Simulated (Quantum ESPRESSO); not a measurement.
# ZrO2 (Cubic zirconia) under biaxial strain, [111] free, part 2 of 3

How do the gap, the valleys and the masses of ZrO2 (Cubic zirconia) change in a film strained to its substrate, grown along [111]? The cell was relaxed beforehand at this level; its volume lies 2.5 % over that of the starting entry.

Quantum ESPRESSO 7.5; DFT PBE, scalar-relativistic, plane waves, SSSP efficiency pseudopotentials.

So far, gap (eV): step 4 (band edges, strain +0 %) 3.32; step 6 (strain -0.005) 3.33; step 8 (strain 0.005) 3.31; step 10 (strain -0.01) 3.35.

The database entry behind the starting cell differs from later determinations by our own check (about 0.5 % short), so it need not match the best structure at ambient conditions.

## Step 12: Band edges, strain +1 %

Input file bands.in:

```
 &control
  verbosity = 'high'
    calculation='bands',
    prefix='x',
    outdir='./tmp',
    pseudo_dir='./pseudo',
 /
 &system
  nbnd = 21
    ibrav=0,
    nat=3,
    ntyp=2,
    ecutwfc=60.0,
    ecutrho=480.0,
    occupations='smearing',
    smearing='gaussian',
    degauss=0.001,
 /
 &electrons
  diago_full_acc = .true.
  diago_thr_init = 1.0d-9
    conv_thr=1.0d-10,
    mixing_beta=0.7,
    electron_maxstep=100,
 /
 ATOMIC_SPECIES
 Zr     91.2240  Zr.upf
 O      15.9990  O.upf
CELL_PARAMETERS angstrom
    -0.037597682    2.543661299    2.543661299
     2.543661299   -0.037597682    2.543661299
     2.543661299    2.543661299   -0.037597682
ATOMIC_POSITIONS crystal
 Zr     0.000000000   0.000000000   0.000000000
 O      0.251028929   0.251028929   0.251028929
 O      0.748971071   0.748971071   0.748971071
K_POINTS crystal
 212
   0.000000000  0.000000000  0.000000000 1
  -0.000047871  0.003238690  0.003238690 1
   0.003238690 -0.000047871  0.003238690 1
   0.003238690  0.003238690 -0.000047871 1
   0.002256250  0.002256250  0.004580200 1
  -0.002323950  0.002323950  0.000000000 1
   0.002256250  0.004580200  0.002256250 1
  -0.002323950  0.000000000  0.002323950 1
      [... 204 more points cut here ...]
```

On the command line:

```sh
OMP_NUM_THREADS=1 mpirun -n 4 pw.x -nk 4 -in bands.in > bands.out
```

Wall time 21 s (4 MPI ranks of Intel Xeon Platinum 8259CL at 2.50GHz (Skylake/Cascade Lake), shared host); peak memory 0.16 GiB; 84 s of CPU time.

Principal masses from central differences at 0.008 and 0.03 1/Å; none where several bands meet, where no mass tensor could be fitted or where the gap at the point is too small for a parabola; 0.04 and 0.08 1/Å away from Γ, extrapolated to zero step, since the plane-wave count jumps with k. Band extrema:

```
      band              point       k1       k2     k3  valleys in the zone  degeneracy  E - E_VBM (eV)  direct gap there (eV)  m1 (m_e)  m2 (m_e)  m3 (m_e)  DOS mass of one valley (m_e)  conductivity mass (m_e)  non-parabolicity (1/eV)
conduction                  Γ        0        0      0                    1           2           3.304                  3.813         -         -         -                             -                        -                        -
conduction        (0,0.5,0.5)        0      0.5    0.5                    3           1           3.729                  3.729      1.11      1.21      1.73                          1.32                      1.3                        -
conduction  (-0.25,-0.25,0.5)  -0.2537  -0.2537  0.496                    6           1           3.796                  4.433      1.08      2.32      2.54                          1.85                     1.71                        -
   valence        (0,0.5,0.5)        0      0.5    0.5                    3           1               0                  3.729     0.277      3.12      3.32                          1.42                    0.709                        -
```

The gap is 3.304 eV, -19 meV against the first member of the series.

## Step 13: Cell, strain -1.5 %

The cell differs from the one that the last finished run ended in (a 3.597 → 3.642 Å, b 3.597 → 3.642 Å, c 3.597 → 3.642 Å, α 61.0 → 58.5°, β 61.0 → 58.5°, γ 61.0 → 58.5°).

Input file relax.in:

```
 &control
    calculation='relax',
    prefix='x',
    outdir='./tmp',
    pseudo_dir='./pseudo',
    tprnfor=.true.,
    tstress=.true.,
    forc_conv_thr=1.5d-04,
    etot_conv_thr=1.0d-06,
    nstep=40,
 /
 &system
    ibrav=0,
    nat=3,
    ntyp=2,
    ecutwfc=60.0,
    ecutrho=480.0,
    occupations='smearing',
    smearing='gaussian',
    degauss=0.001,
 /
 &electrons
    conv_thr=1.0d-10,
    mixing_beta=0.7,
    electron_maxstep=100,
 /
 &ions
 /
ATOMIC_SPECIES
 Zr     91.2240  Zr.upf
 O      15.9990  O.upf
CELL_PARAMETERS angstrom
     0.057864069    2.575230500    2.575230500
     2.575230500    0.057864069    2.575230500
     2.575230500    2.575230500    0.057864069
ATOMIC_POSITIONS crystal
 Zr     0.000000000   0.000000000   0.000000000
 O      0.250000000   0.250000000   0.250000000
 O      0.750000000   0.750000000   0.750000000
K_POINTS automatic
 6 6 6 0 0 0
```

On the command line:

```sh
OMP_NUM_THREADS=1 mpirun -n 4 pw.x -nk 4 -in relax.in > relax.out
```

Wall time 26 s (4 MPI ranks); peak memory 0.16 GiB; 1.7 min of CPU time.

With a free strain of +1.90 %, built into this cell, the stress on the free axis is gone.

## Step 14: Band edges, strain -1.5 %

Input file bands.in:

```
 &control
  verbosity = 'high'
    calculation='bands',
    prefix='x',
    outdir='./tmp',
    pseudo_dir='./pseudo',
 /
 &system
  nbnd = 21
    ibrav=0,
    nat=3,
    ntyp=2,
    ecutwfc=60.0,
    ecutrho=480.0,
    occupations='smearing',
    smearing='gaussian',
    degauss=0.001,
 /
 &electrons
  diago_full_acc = .true.
  diago_thr_init = 1.0d-9
    conv_thr=1.0d-10,
    mixing_beta=0.7,
    electron_maxstep=100,
 /
 ATOMIC_SPECIES
 Zr     91.2240  Zr.upf
 O      15.9990  O.upf
CELL_PARAMETERS angstrom
     0.057864069    2.575230500    2.575230500
     2.575230500    0.057864069    2.575230500
     2.575230500    2.575230500    0.057864069
ATOMIC_POSITIONS crystal
 Zr     0.000000000   0.000000000   0.000000000
 O      0.248588546   0.248588546   0.248588546
 O      0.751411454   0.751411454   0.751411454
K_POINTS crystal
 212
   0.000000000  0.000000000  0.000000000 1
   0.000073675  0.003278885  0.003278885 1
   0.003278885  0.000073675  0.003278885 1
   0.003278885  0.003278885  0.000073675 1
   0.002370618  0.002370618  0.004637044 1
  -0.002266426  0.002266426  0.000000000 1
   0.002370618  0.004637044  0.002370618 1
  -0.002266426  0.000000000  0.002266426 1
      [... 204 more points cut here ...]
```

On the command line:

```sh
OMP_NUM_THREADS=1 mpirun -n 4 pw.x -nk 4 -in bands.in > bands.out
```

Run time: 21 s. Hardware: 4 MPI ranks; peak memory 0.16 GiB.

Principal masses from central differences at 0.008 and 0.03 1/Å; none where several bands meet, where no mass tensor could be fitted or where the gap at the point is too small for a parabola; 0.04 and 0.08 1/Å away from Γ, extrapolated to zero step, since the plane-wave count jumps with k. Band extrema:

```
      band                point       k1       k2      k3  valleys in the zone  degeneracy  E - E_VBM (eV)  direct gap there (eV)  m1 (m_e)  m2 (m_e)  m3 (m_e)  DOS mass of one valley (m_e)  conductivity mass (m_e)  non-parabolicity (1/eV)
conduction                    Γ        0        0       0                    1           2           3.361                  3.841         -         -         -                             -                        -                        -
conduction          (0,0.5,0.5)        0      0.5     0.5                    3           1             3.8                    3.8       1.1      1.18      1.67                           1.3                     1.27                        -
conduction  (-0.24,-0.24,-0.47)  -0.2372  -0.2372  -0.471                    6           1           3.735                  4.269      1.01      2.24      2.69                          1.83                     1.66                        -
   valence          (0,0.5,0.5)        0      0.5     0.5                    3           1               0                    3.8     0.277      2.96       3.4                          1.41                    0.707                        -
```

The gap is 3.361 eV, +38 meV against the first member of the series.

## Step 15: Cell, strain +1.5 %

The cell differs from the one that the last finished run ended in (a 3.642 → 3.590 Å, b 3.642 → 3.590 Å, c 3.642 → 3.590 Å, α 58.5 → 61.5°, β 58.5 → 61.5°, γ 58.5 → 61.5°).

Edit relax.in of step 13 so:

```diff
@@ -32,5 +32,5 @@
 CELL_PARAMETERS angstrom
-     0.057864069    2.575230500    2.575230500
-     2.575230500    0.057864069    2.575230500
-     2.575230500    2.575230500    0.057864069
+    -0.055948254    2.538089237    2.538089237
+     2.538089237   -0.055948254    2.538089237
+     2.538089237    2.538089237   -0.055948254
 ATOMIC_POSITIONS crystal
```

On the command line:

```sh
OMP_NUM_THREADS=1 mpirun -n 4 pw.x -nk 4 -in relax.in > relax.out
```

Elapsed: 27 s, on 4 MPI ranks; peak memory 0.16 GiB; 1.8 min of CPU time.

With a free strain of -1.78 %, built into this cell, the stress on the free axis is gone.

## Step 16: Band edges, strain +1.5 %

Input file bands.in:

```
 &control
  verbosity = 'high'
    calculation='bands',
    prefix='x',
    outdir='./tmp',
    pseudo_dir='./pseudo',
 /
 &system
  nbnd = 21
    ibrav=0,
    nat=3,
    ntyp=2,
    ecutwfc=60.0,
    ecutrho=480.0,
    occupations='smearing',
    smearing='gaussian',
    degauss=0.001,
 /
 &electrons
  diago_full_acc = .true.
  diago_thr_init = 1.0d-9
    conv_thr=1.0d-10,
    mixing_beta=0.7,
    electron_maxstep=100,
 /
 ATOMIC_SPECIES
 Zr     91.2240  Zr.upf
 O      15.9990  O.upf
CELL_PARAMETERS angstrom
    -0.055948254    2.538089237    2.538089237
     2.538089237   -0.055948254    2.538089237
     2.538089237    2.538089237   -0.055948254
ATOMIC_POSITIONS crystal
 Zr     0.000000000   0.000000000   0.000000000
 O      0.251560690   0.251560690   0.251560690
 O      0.748439310   0.748439310   0.748439310
K_POINTS crystal
 212
   0.000000000  0.000000000  0.000000000 1
  -0.000071236  0.003231596  0.003231596 1
   0.003231596 -0.000071236  0.003231596 1
   0.003231596  0.003231596 -0.000071236 1
   0.002234712  0.002234712  0.004570166 1
  -0.002335454  0.002335454  0.000000000 1
   0.002234712  0.004570166  0.002234712 1
  -0.002335454  0.000000000  0.002335454 1
      [... 204 more points cut here ...]
```

On the command line:

```sh
OMP_NUM_THREADS=1 mpirun -n 4 pw.x -nk 4 -in bands.in > bands.out
```

The job ended after 21 s (4 MPI ranks; peak memory 0.16 GiB).

Principal masses from central differences at 0.008 and 0.03 1/Å; none where several bands meet, where no mass tensor could be fitted or where the gap at the point is too small for a parabola; 0.04 and 0.08 1/Å away from Γ, extrapolated to zero step, since the plane-wave count jumps with k. Band extrema:

```
      band               point       k1       k2      k3  valleys in the zone  degeneracy  E - E_VBM (eV)  direct gap there (eV)  m1 (m_e)  m2 (m_e)  m3 (m_e)  DOS mass of one valley (m_e)  conductivity mass (m_e)  non-parabolicity (1/eV)
conduction                   Γ        0        0       0                    1           2           3.296                  3.795         -         -         -                             -                        -                        -
conduction         (0,0.5,0.5)        0      0.5     0.5                    3           1           3.718                  3.718      1.09      1.24      1.75                          1.33                     1.31                        -
conduction  (-0.26,-0.26,0.49)  -0.2577  -0.2577  0.4905                    6           1           3.814                  4.473       1.1      2.32      2.57                          1.87                     1.73                        -
   valence         (0,0.5,0.5)        0      0.5     0.5                    3           1               0                  3.718     0.277      3.07      3.32                          1.41                    0.708                        -
```

The gap is 3.296 eV, -28 meV against the first member of the series.

## Step 17: Cell, strain -2 %

The cell differs from the one that the last finished run ended in (a 3.590 → 3.653 Å, b 3.590 → 3.653 Å, c 3.590 → 3.653 Å, α 61.5 → 58.0°, β 61.5 → 58.0°, γ 61.5 → 58.0°).

Edit relax.in of step 15 so:

```diff
@@ -32,5 +32,5 @@
 CELL_PARAMETERS angstrom
-    -0.055948254    2.538089237    2.538089237
-     2.538089237   -0.055948254    2.538089237
-     2.538089237    2.538089237   -0.055948254
+     0.077856368    2.582444289    2.582444289
+     2.582444289    0.077856368    2.582444289
+     2.582444289    2.582444289    0.077856368
 ATOMIC_POSITIONS crystal
```

On the command line:

```sh
OMP_NUM_THREADS=1 mpirun -n 4 pw.x -nk 4 -in relax.in > relax.out
```

Run time: 27 s. Hardware: 4 MPI ranks; peak memory 0.16 GiB.

With a free strain of +2.57 %, built into this cell, the stress on the free axis is gone.

## Step 18: Band edges, strain -2 %

Input file bands.in:

```
 &control
  verbosity = 'high'
    calculation='bands',
    prefix='x',
    outdir='./tmp',
    pseudo_dir='./pseudo',
 /
 &system
  nbnd = 21
    ibrav=0,
    nat=3,
    ntyp=2,
    ecutwfc=60.0,
    ecutrho=480.0,
    occupations='smearing',
    smearing='gaussian',
    degauss=0.001,
 /
 &electrons
  diago_full_acc = .true.
  diago_thr_init = 1.0d-9
    conv_thr=1.0d-10,
    mixing_beta=0.7,
    electron_maxstep=100,
 /
 ATOMIC_SPECIES
 Zr     91.2240  Zr.upf
 O      15.9990  O.upf
CELL_PARAMETERS angstrom
     0.077856368    2.582444289    2.582444289
     2.582444289    0.077856368    2.582444289
     2.582444289    2.582444289    0.077856368
ATOMIC_POSITIONS crystal
 Zr     0.000000000   0.000000000   0.000000000
 O      0.248154183   0.248154183   0.248154183
 O      0.751845817   0.751845817   0.751845817
K_POINTS crystal
 212
   0.000000000  0.000000000  0.000000000 1
   0.000099130  0.003288070  0.003288070 1
   0.003288070  0.000099130  0.003288070 1
   0.003288070  0.003288070  0.000099130 1
   0.002395112  0.002395112  0.004650033 1
  -0.002254921  0.002254921  0.000000000 1
   0.002395112  0.004650033  0.002395112 1
  -0.002254921  0.000000000  0.002254921 1
      [... 204 more points cut here ...]
```

On the command line:

```sh
OMP_NUM_THREADS=1 mpirun -n 4 pw.x -nk 4 -in bands.in > bands.out
```

Run time: 20 s. Hardware: 4 MPI ranks; peak memory 0.16 GiB.

Principal masses from central differences at 0.008 and 0.03 1/Å; none where several bands meet, where no mass tensor could be fitted or where the gap at the point is too small for a parabola; 0.04 and 0.08 1/Å away from Γ, extrapolated to zero step, since the plane-wave count jumps with k. Band extrema:

```
      band                point       k1       k2       k3  valleys in the zone  degeneracy  E - E_VBM (eV)  direct gap there (eV)  m1 (m_e)  m2 (m_e)  m3 (m_e)  DOS mass of one valley (m_e)  conductivity mass (m_e)  non-parabolicity (1/eV)
conduction                    Γ        0        0        0                    1           2           3.376                  3.837         -         -         -                             -                        -                        -
conduction          (0,0.5,0.5)        0      0.5      0.5                    3           1           3.817                  3.817      1.09      1.18      1.67                          1.29                     1.27                        -
conduction  (-0.24,-0.24,-0.46)  -0.2357  -0.2357  -0.4644                    6           1            3.73                  4.247      1.01      2.16       2.8                          1.83                     1.65                        -
   valence          (0,0.5,0.5)        0      0.5      0.5                    3           1               0                  3.817     0.277      2.88      3.54                          1.41                    0.707                        -
```

The gap is 3.376 eV, +53 meV against the first member of the series.

## Step 19: Cell, strain +2 %

The cell differs from the one that the last finished run ended in (a 3.653 → 3.582 Å, b 3.653 → 3.582 Å, c 3.653 → 3.582 Å, α 58.0 → 61.9°, β 58.0 → 61.9°, γ 58.0 → 61.9°).

Edit relax.in of step 17 so:

```diff
@@ -32,5 +32,5 @@
 CELL_PARAMETERS angstrom
-     0.077856368    2.582444289    2.582444289
-     2.582444289    0.077856368    2.582444289
-     2.582444289    2.582444289    0.077856368
+    -0.074202832    2.532613168    2.532613168
+     2.532613168   -0.074202832    2.532613168
+     2.532613168    2.532613168   -0.074202832
 ATOMIC_POSITIONS crystal
```

On the command line:

```sh
OMP_NUM_THREADS=1 mpirun -n 4 pw.x -nk 4 -in relax.in > relax.out
```

The job ended after 28 s (4 MPI ranks; peak memory 0.16 GiB; 1.9 min of CPU time).

With a free strain of -2.35 %, built into this cell, the stress on the free axis is gone.

(Part 2 of 3 ends here.)

[Launcher and loader lines and one remark on files are left out of these logs.]

[Logs are printed without paths, hosts, clocks, repeated set-up lines and the standing remarks that a program may print on its own settings, such as how far it seeks lower states.]

[Hosts, paths, dates, database ids (printed as entryN), source tags and the programs' standing remarks are cut or masked in the printed files.]
